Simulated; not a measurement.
# The (001) face of WSi2 (12-atom slab): surface electronic structure

Wanted: the bands by layer, the work function or ionisation potential, and valence spectra of the (001) face of WSi2 (12-atom slab). Spin–orbit coupling is left out of the bands unless a step names it.

Method: DFT, PBE, plane-wave PAW, scalar-relativistic; PAW set soft_1.

### 1. Starting point

The cell holds 12 atoms: 8 Si and 4 W. Its edges and angles: a = 3.214 Å, b = 3.214 Å, c = 30.333 Å, α = 90.0°, β = 90.0°, γ = 90.0°. It derives from Si2W. How the cell was made: stoichiometric; both faces alike. Regions: L1, 1 atom (1 Si); L2, 1 atom (1 W); L3, 1 atom (1 Si); mid, 2 atoms (2 Si); rest, 7 atoms (4 Si and 3 W). Vacuum lies along c.

### 2. Relaxing the atoms

Levels and vacuum steps follow bond lengths, so the atoms are relaxed first. 4 atoms are held to stand for the bulk.

File input.yaml:

```yaml
crystal:
  lattice:
    - [3.2138, 0.0, 0.0]
    - [0.0, 3.2138, 0.0]
    - [0.0, 0.0, 30.33341494]
  atoms:
    - { symbol: Si, position: [0.5, 0.5, 0.736264446] }
    - { symbol: W, position: [1.0, 1.0, 0.693595908] }
    - { symbol: Si, position: [0.5, 0.5, 0.65092737] }
    - { symbol: Si, position: [1.0, 1.0, 0.607200507] }
    - { symbol: W, position: [0.5, 0.5, 0.564531969] }
    - { symbol: Si, position: [1.0, 1.0, 0.521863431] }
    - { symbol: Si, position: [0.5, 0.5, 0.478136569] }
    - { symbol: W, position: [1.0, 1.0, 0.435468031] }
    - { symbol: Si, position: [0.5, 0.5, 0.392799493] }
    - { symbol: Si, position: [1.0, 1.0, 0.34907263] }
    - { symbol: W, position: [0.5, 0.5, 0.306404092] }
    - { symbol: Si, position: [1.0, 1.0, 0.263735554] }
kpoints:
  mp_grid: { grid: [10, 10, 1] }
scf:
  occupations: { method: fermi_dirac, width: 0.05 }
  n_extra_bands: 11
hamiltonian:
  xc: pbe
  pseudopotentials: { kind: paw, paw: { folder: soft_1 } }
output:
  forces: true
  write_potential: true
  volumetric_format: []
relax:
  f_tol: 0.03
  max_steps: 45
  constraints: [{ sites: [4, 5, 6, 7] }]
```

Started as:

```console
$ dft run input.yaml --threads 4 --pin off --max-ram 14336MiB --backend cpu --events-out ev --progress --plain --runs-dir out
```

Numbers of over 12 decimals in the logs are rounded to 6 here.

The log of the run:

```text
scf.n_extra_bands = 11 over 44 filled bands (N_el = 88.0): the run solves 55 bands
Engine: dft, x86_64-unknown-linux-gnu
Pseudopotentials: kind: paw
Pseudopotential: Si, paw, valence charge 4, recommended cutoff 420 eV (normal), soft_1/Si.paw
Pseudopotential: W, paw, valence charge 14, recommended cutoff 420 eV (normal), soft_1/W.paw
Functional definition: PBE
  parameter kappa = 0.804
  parameter beta = 0.066725
  exchange = pbe_x(kappa = kappa, mu = beta*pi^2/3)
  correlation = pbe_c(beta = beta)
Crystal: 12 atoms, lattice volume = 313.299 Å³
Basis set: ecut = 420 eV, 6133 PW (Γ), exchange–correlation on 48×48×432 points (8 copies of the dense FFT grid, shifted against one another)
Bands: 55, of which v1, the nominal top of the filled ones, is band 44 counted from 1 (43 counted from 0)
Symmetry: 16 space group operations
Space group: P4/nmm (ITA 129), of the structure as read, at distance tolerance 6.8e-5 Å
k-points: 21 of 100
Non-local potential: Si, projectors of the file, l = 0: 2, l = 1: 2, l = 2: 1
Non-local potential: W, projectors of the file, l = 0: 3, l = 1: 2, l = 2: 2, l = 3: 1
PAW form: soft (Blöchl's): semilocal exchange-correlation on the pseudo side does not see the compensation charge
PAW one-centre angular grid: Si, 110 points (default); XC on 64 Gauss nodes
PAW one-centre angular grid: W, 590 points (default); XC on 64 Gauss nodes
Initial density: superposition of atomic densities (neutral atoms: chi_scale 0, normalization atom)
Initial wavefunctions: pseudopotential atomic-orbital guess
Functional: x = pbe(κ = 0.804, μ = 0.219515), c = pbe(β = 0.066725)
SCF iter   1: F=—  HF=-46633.087545 eV  |F-HF|=—  |Δ(HF+E_count)|=         —  Δρ=3.30e-2  dr2=1.97e1  ethr=3.10e-3  ⟨swp⟩=11.6  Hψ=6759  notcnv=0  defer=8
preconditioner: auto → LDOS  [metal: Δε(μ)=0.014 eV  Ē_g=7.152 eV  σ=0.050 eV  W_gap=0.07  n_scr=56 (ndim 8)  ℏωp=15.7 eV  f_vac=0.408  D(μ)=3.70/eV (n_scr^D=14)  β→1.0]
SCF iter   2: F=—  HF=-46632.522290 eV  |F-HF|=—  |Δ(HF+E_count)|=   5.65e-1  Δρ=2.55e-2  dr2=1.40e1  ethr=3.10e-3  ⟨swp⟩=5.6  Hψ=3219  notcnv=0  defer=58
SCF iter   3: F=—  HF=-46630.976113 eV  |F-HF|=—  |Δ(HF+E_count)|=    1.55e0  Δρ=4.62e-3  dr2=2.50e-1  ethr=3.10e-3  ⟨swp⟩=4.6  Hψ=2461  notcnv=0  defer=55
SCF iter   4: F=—  HF=-46630.960304 eV  |F-HF|=—  |Δ(HF+E_count)|=   1.58e-2  Δρ=1.69e-3  dr2=3.59e-2  ethr=2.84e-4  ⟨swp⟩=3.5  Hψ=2215  notcnv=0  defer=54
SCF iter   5: F=—  HF=-46630.956503 eV  |F-HF|=—  |Δ(HF+E_count)|=   3.80e-3  Δρ=7.67e-4  dr2=1.14e-2  ethr=4.07e-5  ⟨swp⟩=2.3  Hψ=1950  notcnv=0  defer=54
SCF iter   6: F=—  HF=-46630.956194 eV  |F-HF|=—  |Δ(HF+E_count)|=   3.09e-4  Δρ=3.58e-4  dr2=7.93e-4  ethr=1.30e-5  ⟨swp⟩=2.3  Hψ=1691  notcnv=0  defer=54
SCF iter   7: F=—  HF=-46630.956245 eV  |F-HF|=—  |Δ(HF+E_count)|=   5.14e-5  Δρ=1.24e-4  dr2=1.00e-4  ethr=9.01e-7  ⟨swp⟩=2.7  Hψ=1854  notcnv=0  defer=54
SCF iter   8: F=-46630.956298 eV  HF=-46630.956298 eV  |F-HF|=2.67e-7  |Δ(HF+E_count)|=   5.32e-5  Δρ=2.95e-5  dr2=7.05e-6  ethr=2.56e-8  ⟨swp⟩=14.8  Hψ=12360  notcnv=0
SCF 1 converged in 8 iterations: F = -46630.956298 eV  dr2 = 7.05e-6
  greatest PAW one-centre occupation: 0.999 electrons in one spin orbital (limit 2), on the W atom at site 7 (counted from 0), in its partial waves of l = 0
relax step   1: F+E_penalty+E_count = -46630.95629807 eV  Δ(F+E_penalty+E_count) = +0.000e0 eV  max|allowed force component| = 5.166e-1 eV/Å  Δτ_max = 0.0000 Å  (8 SCF iters, dr2 threshold 2.25e-5 eV, accepted)
Initial density: handed on by an earlier stage of this run
Initial wavefunctions: those handed on with the density
iter 1 solved again at ethr=3.42e-5 eV; its pass at ethr=3.10e-3 eV (dr2=3.01e-2 eV) is discarded
SCF iter   1: F=—  HF=-46630.986403 eV  |F-HF|=—  |Δ(HF+E_count)|=         —  Δρ=1.75e-3  dr2=3.17e-2  ethr=3.42e-5  ⟨swp⟩=2.3  Hψ=3653  notcnv=0  defer=54
preconditioner: auto → LDOS  [metal: Δε(μ)=0.053 eV  Ē_g=6.952 eV  σ=0.050 eV  W_gap=0.26  n_scr=56 (ndim 8)  ℏωp=15.7 eV  f_vac=0.416  D(μ)=3.81/eV (n_scr^D=14)  β→1.0]
SCF iter   2: F=—  HF=-46630.988141 eV  |F-HF|=—  |Δ(HF+E_count)|=   1.74e-3  Δρ=1.48e-3  dr2=4.49e-2  ethr=3.42e-5  ⟨swp⟩=2.6  Hψ=2119  notcnv=0  defer=54
SCF iter   3: F=—  HF=-46630.981489 eV  |F-HF|=—  |Δ(HF+E_count)|=   6.65e-3  Δρ=2.12e-4  dr2=3.98e-4  ethr=3.42e-5  ⟨swp⟩=2.2  Hψ=1787  notcnv=0  defer=54
SCF iter   4: F=—  HF=-46630.981773 eV  |F-HF|=—  |Δ(HF+E_count)|=   2.84e-4  Δρ=9.58e-5  dr2=1.59e-4  ethr=4.52e-7  ⟨swp⟩=3.0  Hψ=2251  notcnv=0  defer=54
SCF iter   5: F=-46630.981768 eV  HF=-46630.981767 eV  |F-HF|=9.35e-7  |Δ(HF+E_count)|=   5.92e-6  Δρ=3.43e-5  dr2=5.51e-6  ethr=1.90e-8  ⟨swp⟩=12.7  Hψ=11662  notcnv=0
SCF 2 converged in 5 iterations: F = -46630.981768 eV  dr2 = 5.51e-6
relax step   2: F+E_penalty+E_count = -46630.98176836 eV  Δ(F+E_penalty+E_count) = -2.547e-2 eV  max|allowed force component| = 9.280e-2 eV/Å  Δτ_max = 0.0381 Å  (5 SCF iters, dr2 threshold 1.67e-5 eV, accepted)
SCF iter   1: F=—  HF=-46630.982269 eV  |F-HF|=—  |Δ(HF+E_count)|=         —  Δρ=2.16e-4  dr2=3.62e-4  ethr=9.22e-6  ⟨swp⟩=2.4  Hψ=2232  notcnv=0  defer=54
preconditioner: auto → LDOS  [metal: Δε(μ)=0.062 eV  Ē_g=6.950 eV  σ=0.050 eV  W_gap=0.30  n_scr=56 (ndim 8)  ℏωp=15.7 eV  f_vac=0.416  D(μ)=3.93/eV (n_scr^D=14)  β→1.0]
SCF iter   2: F=—  HF=-46630.982291 eV  |F-HF|=—  |Δ(HF+E_count)|=   2.19e-5  Δρ=1.93e-4  dr2=8.18e-4  ethr=4.11e-7  ⟨swp⟩=3.1  Hψ=2546  notcnv=0  defer=54
SCF iter   3: F=—  HF=-46630.982196 eV  |F-HF|=—  |Δ(HF+E_count)|=   9.50e-5  Δρ=5.49e-5  dr2=7.17e-5  ethr=4.11e-7  ⟨swp⟩=2.0  Hψ=1797  notcnv=0  defer=54
SCF iter   4: F=—  HF=-46630.982530 eV  |F-HF|=—  |Δ(HF+E_count)|=   3.34e-4  Δρ=1.00e-5  dr2=1.67e-6  ethr=8.15e-8  ⟨swp⟩=2.1  Hψ=1631  notcnv=0  defer=54
SCF iter   5: F=—  HF=-46630.982530 eV  |F-HF|=—  |Δ(HF+E_count)|=   3.17e-7  Δρ=2.77e-6  dr2=1.02e-7  ethr=1.14e-10  ⟨swp⟩=10.5  Hψ=10635  notcnv=0
SCF iter   6: F=-46630.982530 eV  HF=-46630.982530 eV  |F-HF|=4.58e-10  |Δ(HF+E_count)|=   2.08e-8  Δρ=1.05e-6  dr2=1.42e-8  ethr=1.14e-10  ⟨swp⟩=10.7  Hψ=8227  notcnv=0
SCF 3 converged in 6 iterations: F = -46630.982530 eV  dr2 = 1.42e-8
relax step   3: F+E_penalty+E_count = -46630.98252957 eV  Δ(F+E_penalty+E_count) = -7.612e-4 eV  max|allowed force component| = 1.610e-2 eV/Å  Δτ_max = 0.0061 Å  (6 SCF iters, accepted)
NSCF: frozen V_eff on 21 k-points
the band table was solved once a step of the walk had ended and its energy, with any forces and stress, was formed, with the checks that follow a solve (7043 applications of the Hamiltonian). They found nothing against the state; the energy, forces and stress were not computed again (output.eigenvalues in the input reference)
SCF converged after 6 iterations
Free energy (F): -46630.982530 eV
Harris-Foulkes:  -46630.982530 eV  (|F-HF|=4.58e-10)
Internal energy: -46630.948650 eV  (E = F + TS)
E sigma→0 (E₀):  -46630.965590 eV
Entropy (-TS):   -0.033879 eV (-2.823 meV/atom)
Fermi energy:    6.393733 eV
--- Per-component energies (eV) ---
  E_band       = -1206.805129
  E_kinetic    = 2040.846873
  E_local      = -85676.913175  (includes V_loc(G=0)·N_el)
  E_nonlocal   = 74.877395
  E_hartree    = 42168.928666
  E_xc         = -1534.161509
  E_vxc        = -1323.518347  (∫ρ·V_xc dr)
  E_paw        = -38402.240712  (= ΣΔE_a)
  E_vpaw       = -659.926644  (= ΣTr[D̂ρ^β])
  E_aug_tail   = 0.000848  (compensation charges beyond the density's cutoff)
  E_ewald      = 34697.712965
  E_smearing   = -0.033879  (= −TS)
  E_closure    = -0.000000  (closes the sum)
  Σ components = -46630.982530   (vs F -46630.982530, Δ=0.00e0)
--- Forces (eV/Å), atoms counted from 1 ---
  atom   1  Si     0.00000000     0.00000000    -0.00908851
  atom   2  W     -0.00000000     0.00000000     0.00826386
  atom   3  Si     0.00000000     0.00000000    -0.01610102
  atom   4  Si     0.00000000     0.00000000     0.01057498
  atom   5  W     -0.00000000     0.00000000     0.23310000
  atom   6  Si     0.00000000     0.00000000     0.04597640
  atom   7  Si    -0.00000000     0.00000000    -0.04597640
  atom   8  W     -0.00000000     0.00000000    -0.23310000
  atom   9  Si    -0.00000000     0.00000000    -0.01057498
  atom  10  Si    -0.00000000     0.00000000     0.01610102
  atom  11  W     -0.00000000     0.00000000    -0.00826386
  atom  12  Si    -0.00000000     0.00000000     0.00908851
  max |Σ_I F_I| component: 5.20e-18 eV/Å
--- Band table (eV; the first three rows and the last of 21) ---
  k-point 0: bands = [... 40 lower, 6.7156, 6.7156, 7.0907, 7.1993, 7.2266, 7.2273, 7.2882, 7.3508, ... 7 higher]
  k-point 1: bands = [... 40 lower, 6.1890, 6.4490, 6.5435, 6.5524, 6.6774, 7.0834, 7.2557, 7.7503, ... 7 higher]
  k-point 2: bands = [... 40 lower, 5.4332, 5.6890, 5.9733, 6.1901, 6.7397, 6.9200, 7.2228, 7.8574, ... 7 higher]
  k-point 20: bands = [... 40 lower, 4.5851, 4.5851, 4.6927, 4.6927, 6.6386, 6.6386, 8.5343, 8.5343, ... 7 higher]
--- Relaxed structure (3 steps of the walk, 3 accepted, 0 SCFs on fresh bases) ---
  F+E_penalty+E_count = -46630.98252957 eV   max|allowed force component| = 1.610e-2 eV/Å
  atoms:
    - { symbol: Si, position: [0.5, 0.5, 0.735888] }
    - { symbol: W, position: [1.0, 1.0, 0.693475] }
    - { symbol: Si, position: [0.5, 0.5, 0.651491] }
    - { symbol: Si, position: [1.0, 1.0, 0.608401] }
    - { symbol: W, position: [0.5, 0.5, 0.564532] }
    - { symbol: Si, position: [1.0, 1.0, 0.521863] }
    - { symbol: Si, position: [0.5, 0.5, 0.478137] }
    - { symbol: W, position: [1.0, 1.0, 0.435468] }
    - { symbol: Si, position: [0.5, 0.5, 0.391599] }
    - { symbol: Si, position: [1.0, 1.0, 0.348509] }
    - { symbol: W, position: [0.5, 0.5, 0.306525] }
    - { symbol: Si, position: [1.0, 1.0, 0.264112] }
```

It took 54 s on 4 threads of AMD EPYC (Zen 3), shared host; peak memory 0.92 GiB; 2.8 min of CPU time.

The steps of the relaxation:

| step | energy less that of the first step (eV) | largest force component (eV/Å) |
| --- | --- | --- |
| 1 | 0.0000 | 0.5166 |
| 2 | -0.0255 | 0.0928 |
| 3 | -0.0262 | 0.0161 |

Forces are held to the 16 operations that the run works with; a distortion that breaks them can't arise in this run.

The atoms that moved most (Å):

| atom | dx | dy | dz | length |
| --- | --- | --- | --- | --- |
| Si4 | 0.000 | 0.000 | 0.036 | 0.036 |
| Si9 | 0.000 | 0.000 | -0.036 | 0.036 |
| Si3 | 0.000 | 0.000 | 0.017 | 0.017 |
| Si10 | 0.000 | 0.000 | -0.017 | 0.017 |
| Si12 | 0.000 | 0.000 | 0.011 | 0.011 |
| Si1 | 0.000 | 0.000 | -0.011 | 0.011 |

Numbers from this step:

* free energy: -46630.9825 eV
* energy at zero smearing: -46630.9656 eV
* smearing term TS: 0.03388 eV
* Fermi energy: 6.394 eV
* symmetry operations: 16
* work function, upper face: 4.493 eV
* work function, lower face: 4.493 eV

The relaxation ends 2.2 meV an atom lower, with a largest force component of 0.016 eV/Å on the free atoms.

### 3. Layer-resolved bands, DOS and potential

This is the main run. States are solved along the surface zone's path and weighed by where they lie along the normal, since photoemission sees the top layers.

File input.yaml:

```yaml
crystal:
  lattice:
    - [3.2138, 0.0, 0.0]
    - [0.0, 3.2138, 0.0]
    - [0.0, 0.0, 30.33341494]
  atoms:
    - { symbol: Si, position: [0.5, 0.5, 0.7358884801] }
    - { symbol: W, position: [1.0, 1.0, 0.6934747609] }
    - { symbol: Si, position: [0.5, 0.5, 0.6514911655] }
    - { symbol: Si, position: [1.0, 1.0, 0.6084011331] }
    - { symbol: W, position: [0.5, 0.5, 0.564531969] }
    - { symbol: Si, position: [1.0, 1.0, 0.521863431] }
    - { symbol: Si, position: [0.5, 0.5, 0.478136569] }
    - { symbol: W, position: [1.0, 1.0, 0.435468031] }
    - { symbol: Si, position: [0.5, 0.5, 0.3915988669] }
    - { symbol: Si, position: [1.0, 1.0, 0.3485088345] }
    - { symbol: W, position: [0.5, 0.5, 0.3065252391] }
    - { symbol: Si, position: [1.0, 1.0, 0.2641115199] }
kpoints:
  mp_grid: { grid: [12, 12, 1] }
scf:
  occupations: { method: fermi_dirac, width: 0.05 }
  n_extra_bands: 11
hamiltonian:
  xc: pbe
  pseudopotentials: { kind: paw, paw: { folder: soft_1 } }
output:
  forces: true
  write_potential: true
  volumetric_format: []
  dos:
    projected: true
    de: 0.05
    e_range: [-30, 12]
    method: { smearing: { sigma: 0.15, scheme: gaussian } }
  eigenstates:
    kpoints:
      - [0.5, 0.5, 0.0]
      - [0.46428571, 0.46428571, 0.0]
      - [0.42857143, 0.42857143, 0.0]
      - [0.39285714, 0.39285714, 0.0]
      - [0.35714286, 0.35714286, 0.0]
      - [0.32142857, 0.32142857, 0.0]
      # [... 26 more points ...]
      - [0.5, 0.4, 0.0]
      - [0.5, 0.45, 0.0]
    e_range: [-8.0, 4.0]
    unfold:
      supercell_matrix: [[1, 0, 0], [0, 1, 0], [0, 0, 1]]
      layers:
        axis: 3
        edges: [0.132244, 0.370054, 0.394057, 0.605943, 0.629945, 0.867755]
```

The log of the run:

```text
[...]
Crystal: 12 atoms, lattice volume = 313.299 Å³
Basis set: ecut = 420 eV, 6133 PW (Γ), exchange–correlation on 48×48×432 points (8 copies of the dense FFT grid, shifted against one another)
Bands: 55, of which v1, the nominal top of the filled ones, is band 44 counted from 1 (43 counted from 0)
Symmetry: 16 space group operations
[...]
k-points: 28 of 144
[...]
SCF iter   1: F=—  HF=-46633.143920 eV  |F-HF|=—  |Δ(HF+E_count)|=         —  Δρ=3.30e-2  dr2=2.03e1  ethr=3.10e-3  ⟨swp⟩=11.7  Hψ=9110  notcnv=0  defer=9
[...]
SCF iter  10: F=-46630.984666 eV  HF=-46630.984666 eV  |F-HF|=2.09e-7  |Δ(HF+E_count)|=   7.06e-7  Δρ=4.54e-6  dr2=9.19e-8  ethr=1.14e-10  ⟨swp⟩=25.5  Hψ=17126  notcnv=0
SCF 1 converged in 10 iterations: F = -46630.984666 eV  dr2 = 9.19e-8
[...]
NSCF: frozen V_eff on 34 k-points
WARN: The output density's exchange-correlation potential varies sharply where the density is thin. Do not read a vacuum level from v_tot or v_xc, or from such a field of the output density. On a cell that repeats whose density bears no net charge and no dipole along the vacuum's axis use v_es (v_loc + v_h of the components); under efield.dipole_correction with no amplitude use v_es + v_field, which holds any externa [...]
SCF converged after 10 iterations
Free energy (F): -46630.984666 eV
[...]
Internal energy: -46630.948848 eV  (E = F + TS)
E sigma→0 (E₀):  -46630.966757 eV
Entropy (-TS):   -0.035818 eV (-2.985 meV/atom)
Fermi energy:    6.370189 eV
[...]
--- Forces (eV/Å), atoms counted from 1 ---
  atom   1  Si    -0.00000000     0.00000000    -0.00978352
  atom   2  W     -0.00000000     0.00000000     0.01991343
  atom   3  Si    -0.00000000     0.00000000    -0.00940251
  atom   4  Si     0.00000000     0.00000000    -0.04956328
  atom   5  W      0.00000000     0.00000000     0.25141185
  atom   6  Si     0.00000000     0.00000000     0.07666900
  atom   7  Si    -0.00000000     0.00000000    -0.07666900
  atom   8  W      0.00000000     0.00000000    -0.25141185
  atom   9  Si    -0.00000000     0.00000000     0.04956328
  atom  10  Si     0.00000000     0.00000000     0.00940251
  atom  11  W      0.00000000     0.00000000    -0.01991343
  atom  12  Si    -0.00000000     0.00000000     0.00978352
  max |Σ_I F_I| component: 5.20e-18 eV/Å
--- Band table (eV; the first three rows and the last of 28) ---
  k-point 0: bands = [... 40 lower, 6.7150, 6.7150, 7.0861, 7.2045, 7.2218, 7.2230, 7.2960, 7.3674, ... 7 higher]
  k-point 1: bands = [... 40 lower, 6.3025, 6.5974, 6.6826, 6.7015, 6.7304, 7.0962, 7.2545, 7.7257, ... 7 higher]
  k-point 2: bands = [... 40 lower, 5.6897, 5.9392, 6.0755, 6.1647, 6.7055, 6.9684, 7.2088, 7.8570, ... 7 higher]
  k-point 27: bands = [... 40 lower, 4.5833, 4.5833, 4.7023, 4.7023, 6.6363, 6.6363, 8.5349, 8.5349, ... 7 higher]
```

Elapsed: 57 s, on 4 threads; peak memory 1 GiB.

Numbers from this step:

```yaml
free_energy: -46630.9847 eV
energy_at_zero_smearing: -46630.9668 eV
smearing_term_ts: 0.03582 eV
fermi_energy: 6.370 eV
zero_of_energy: Fermi level
share_of_occupied_states_in_no_projected_shell: 0.0171 of the occupied states in the window
dos_at_the_fermi_level: 4.504 states/eV/cell
work_function_upper_face: 4.515 eV
work_function_lower_face: 4.515 eV
```

A(k,E), total over k along the path and E. Zero: Fermi level.

Ten even steps from '0' (0.1 eV⁻¹) to '9' (11.6 eV⁻¹), each cell a mean:
```
01533312343223242312212545555566510
22243112122233323220034000212221122
00123331111212022333420000022123100
00001210333433532111100000001210000
00111004110026773321100000000000000
22211220001144345222233100012222222
00000011111341213532223786554200000
00001221112522122332112112300120000
00221000035211111133110000030002200
55210112543222222334410110003000255
33335566443457665556897434653545433
33455543332343434332235787667553233
01234455434444343311112232111434310
66554101233443334012000101222363356
23432322124200001300211222200014332
01110000440000000122221000123455300
22221246311000000021011000003100332
13223431001111111102001211220000031
62224311100011111111111121012222236
54310000000000000001100122221000135
13111111110000000000111000000002331
00210000000111111110110000001221200
```
Columns: k along the path (Å⁻¹) from 0 to 3.34; rows upwards: E (eV) from -7.7 to 2.86.

A(k,E), top over k along the path and E. Zero: Fermi level.

Values in eV⁻¹, 12 rows by 16 columns, each cell a mean:
```
0.66 1.18 0.74 0.69 0.84 0.92 1.00 0.86 0.48 0.47 1.02 0.87 1.08 1.36 1.27 0.66
0.18 0.52 0.75 0.60 1.22 0.86 0.83 0.93 1.02 0.87 0.11 0.05 0.29 0.53 0.52 0.18
0.43 0.59 0.63 0.94 0.40 1.02 2.20 1.40 0.98 0.86 0.18 0.10 0.13 0.31 0.59 0.43
0.24 0.20 0.58 0.55 0.35 1.03 0.82 1.26 0.83 0.80 1.77 1.89 1.83 1.29 0.19 0.24
0.24 0.82 0.70 0.40 1.08 0.97 0.48 0.59 1.10 0.61 0.23 0.16 0.22 0.36 0.82 0.23
1.45 0.70 0.82 1.15 1.12 1.04 1.25 1.20 1.41 1.86 1.44 1.24 1.12 0.70 0.79 1.47
0.55 0.99 1.33 1.65 1.36 1.02 0.81 0.89 0.64 0.62 1.15 1.31 1.13 1.33 0.97 0.52
2.14 1.82 1.14 0.64 0.74 0.85 0.71 0.74 0.65 0.56 0.48 0.56 0.55 0.68 1.25 2.11
0.36 0.38 0.32 0.69 0.61 0.08 0.05 0.11 0.59 0.78 0.31 0.23 0.58 1.31 1.42 0.43
0.66 0.81 0.98 0.72 0.56 0.74 0.74 0.72 0.50 0.30 0.49 0.42 0.52 0.22 0.15 0.58
1.00 0.53 0.40 0.19 0.08 0.09 0.13 0.11 0.24 0.24 0.48 0.66 0.53 0.36 0.38 1.01
0.20 0.39 0.28 0.23 0.22 0.19 0.17 0.18 0.23 0.41 0.13 0.14 0.20 0.58 0.66 0.22
```
Columns: k along the path (Å⁻¹) from 0 to 3.34; rows upwards: E (eV) from -7.7 to 2.86.

(Part 1 of 3 ends here.)

[Logs are printed without paths, hosts, clocks, repeated set-up lines and the standing remarks that a program may print on its own settings, such as how far it seeks lower states.]

[Hosts, paths, dates, database ids (printed as entryN), source tags and the programs' standing remarks are cut or masked in the printed files.]

[Maps of the electrostatic potential energy from the program leave out the sawtooth potential of an applied field or a dipole correction, so their vacuum need not be flat; work functions include it.]
